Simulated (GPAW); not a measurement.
Entries from a set of simulations; values are calculated unless marked as measured.

Quasiparticle gap of K2S (Fm-3m) in GPAW. It takes space group Fm-3m (No. 225, cubic). The conventional cell has a = 7.391 Å, b = 7.391 Å, c = 7.391 Å, α = 90.00°, β = 90.00°, γ = 90.00°. K has 4 S at 3.20 Å nearest. Nearest to S lie 8 K at 3.20 Å. Farther neighbours and most contacts between anions are not listed. The calculation used DFT, PBE, plane waves, PAW (and 1 further level or step) in GPAW 26.7.0, with cutoff 450 eV, GPAW PAW setups 1.2.1 data release, 4×4×4 k-mesh, nbands 130 in one of its runs. The PBE gap is 2.40 eV, indirect, the G0W0 gap on the mesh is 3.82 eV and the GW settings are 4×4×4 mesh, 120 bands, screening to 65 eV, Godby-Needs plasmon pole. The known limits are not at the basis limit. It took 4 runs, 2.1 min in all on 4 MPI ranks of Arm Neoverse V1, shared host (the runs of this entry). G0W0 moves the gap on the mesh from 2.40 eV to 3.82 eV (+1.43 eV), with Z of 0.80 and 0.85 at the edges. Only 2 of the mesh's irreducible points were corrected, so a valley elsewhere could overtake. The cell and positions come from the Crystallography Open Database and are kept as given unless a step says otherwise. Bands and cutoff are finite, so the gap is not at the basis limit. The miss can reach some tenths of an eV and take either sign; the mesh is an error of its own.

```xyz
3
Lattice="0.0000 3.6955 3.6955 3.6955 0.0000 3.6955 3.6955 3.6955 0.0000" Properties=species:S:1:pos:R:3 pbc="T T T"
K     1.8477    1.8477    1.8477
K     5.5432    5.5432    5.5432
S     0.0000    0.0000    0.0000
```

[Paths, hosts, dates, memory and timing lines, banners, echoed tables and standing remarks are left out of the program output.]

[Logs are printed without paths, hosts, clocks, repeated set-up lines and the standing remarks that a program may print on its own settings, such as how far it seeks lower states.]

[Runs of the session that timed out or met a known fault of the program may be left out.]

[Hosts, paths, dates, database ids (printed as entryN), source tags and the programs' standing remarks are cut or masked in the printed files.]
